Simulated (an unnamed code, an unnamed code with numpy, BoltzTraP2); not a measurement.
## MgCdTe2: electron mobility, acoustic against temperature, fitted and tested on a withheld row

System: MgCdTe2, 1 Mg, 1 Cd and 2 Te in the cell, space group R3m. Cell as run: a = 7.901, b = 7.901, c = 7.901 Å, angles 33.7, 33.7, 33.7°, 4 atoms. From the study “MgCdTe2: polar coupling, polarons and model mobilities”.

Method: DFT PBEsol, scalar-relativistic, plane waves, PAW (unnamed code). Settings shared by all rows: cutoff 420 eV. The relaxation-time mobilities include in-scattering, computed again from the inputs after a first pass without it. The continuum model cannot tell whether a carrier traps itself on a few atoms, as holes do in many halides and oxides. Two models stand side by side: the polaron model dresses the carrier and counts polar modes alone, while the relaxation-time model keeps the bare mass and adds acoustic and impurity scattering, so their mobilities need not agree. Hellwarth's formula also reads low where kT is well under the phonon energy, by about 3kT/2ħω. These are closed-form models on parabolic, isotropic bands, good for trends.

Models at n = N_ionised = 1e16 cm^-3; no intervalley or optical deformation scattering.

The table, with one value held back:

| temperature (K) | electron mobility, acoustic (cm²/Vs) |
| --- | --- |
| 100 | 221000 |
| 150 | 121000 |
| 200 | 78500 |
| 300 | 42800 |
| 400 | ? |
| 500 | 19900 |
| 700 | 12000 |

**Question.** What electron mobility, acoustic should the row at temperature = 400 K hold? Fit a suitable law to the other rows.

**Law.** Phonon-limited mobilities often follow a power of the temperature over a limited range, a straight line of ln μ against ln T. Only rows from 200 K up are used. In symbols, ln μ = c0 + c1 ln T, with electron mobility, acoustic in cm²/Vs.

**Fit.** Least squares on 4 rows: the means are 5.94195 for ln T and 10.3066 for ln μ; the sums about the means are Sxx = 0.916402 and Sxy = -1.37383. So c1 = Sxy/Sxx = -1.4992 and c0 = 10.3066 − c1 × 5.94195 = 19.214.

| temperature (K) | ln T | ln μ | computed | fit | computed − fit |
| --- | --- | --- | --- | --- | --- |
| 200 | 5.2983 | 11.2709 | 78500 | 78494.9 | 5.1 |
| 300 | 5.7038 | 10.6643 | 42800 | 42738.8 | 61.2 |
| 500 | 6.2146 | 9.8985 | 19900 | 19872.1 | 27.9 |
| 700 | 6.5511 | 9.3927 | 12000 | 11999.1 | 0.9 |

The exponent is c1 = -1.5, so μ goes as T^-1.5 over this range. This recovers the T^(−3/2) law that the deformation-potential formula has built in.

**Prediction.** At temperature = 400 K, ln T = 5.9915, the fit gives ln μ = 10.2315, so the law predicts 27765.3 cm²/Vs. The computed value is 27800 cm²/Vs, 34.7 above the prediction (0.1 % of it). The row lies between fitted rows, so this is an interpolation.

Measured cost of this study's runs, whether or not they are used above (PBEsol, MgCdTe2, 4 atoms), all on 2 threads of Intel Xeon 6975P-C (Granite Rapids), shared host:

| program | run | k-mesh | cutoff | dense mesh | runs | wall time |
| --- | --- | --- | --- | --- | --- | --- |
| unnamed code | SCF | 6×6×6 | 420 eV | – | 1 | 3.1 s |
| unnamed code | cell relaxation | 9×9×9 | 420 eV | – | 2 | 37 to 52 s each |
| unnamed code | SCF, dense-mesh levels and bands, from a saved state | 9×9×9 | 420 eV | 18×18×18 | 1 | 59 s |
| unnamed code | SCF and states at listed k-points, from a saved state | 9×9×9 | 420 eV | – | 1 | 23 s |
| BoltzTraP2 | BoltzTraP2 interpolation and integration | – | – | 18×18×18 | 1 | 4.3 s |
| unnamed code | relaxation of atoms and states at listed k-points | 6×6×6 | 420 eV | – | 6 | 11 to 29 s each |
| unnamed code | DFPT phonons | 9×9×9 | 420 eV | – | 1 | 11 min |

[Hosts, paths, dates, database ids (printed as entryN), source tags and the programs' standing remarks are cut or masked in the printed files.]
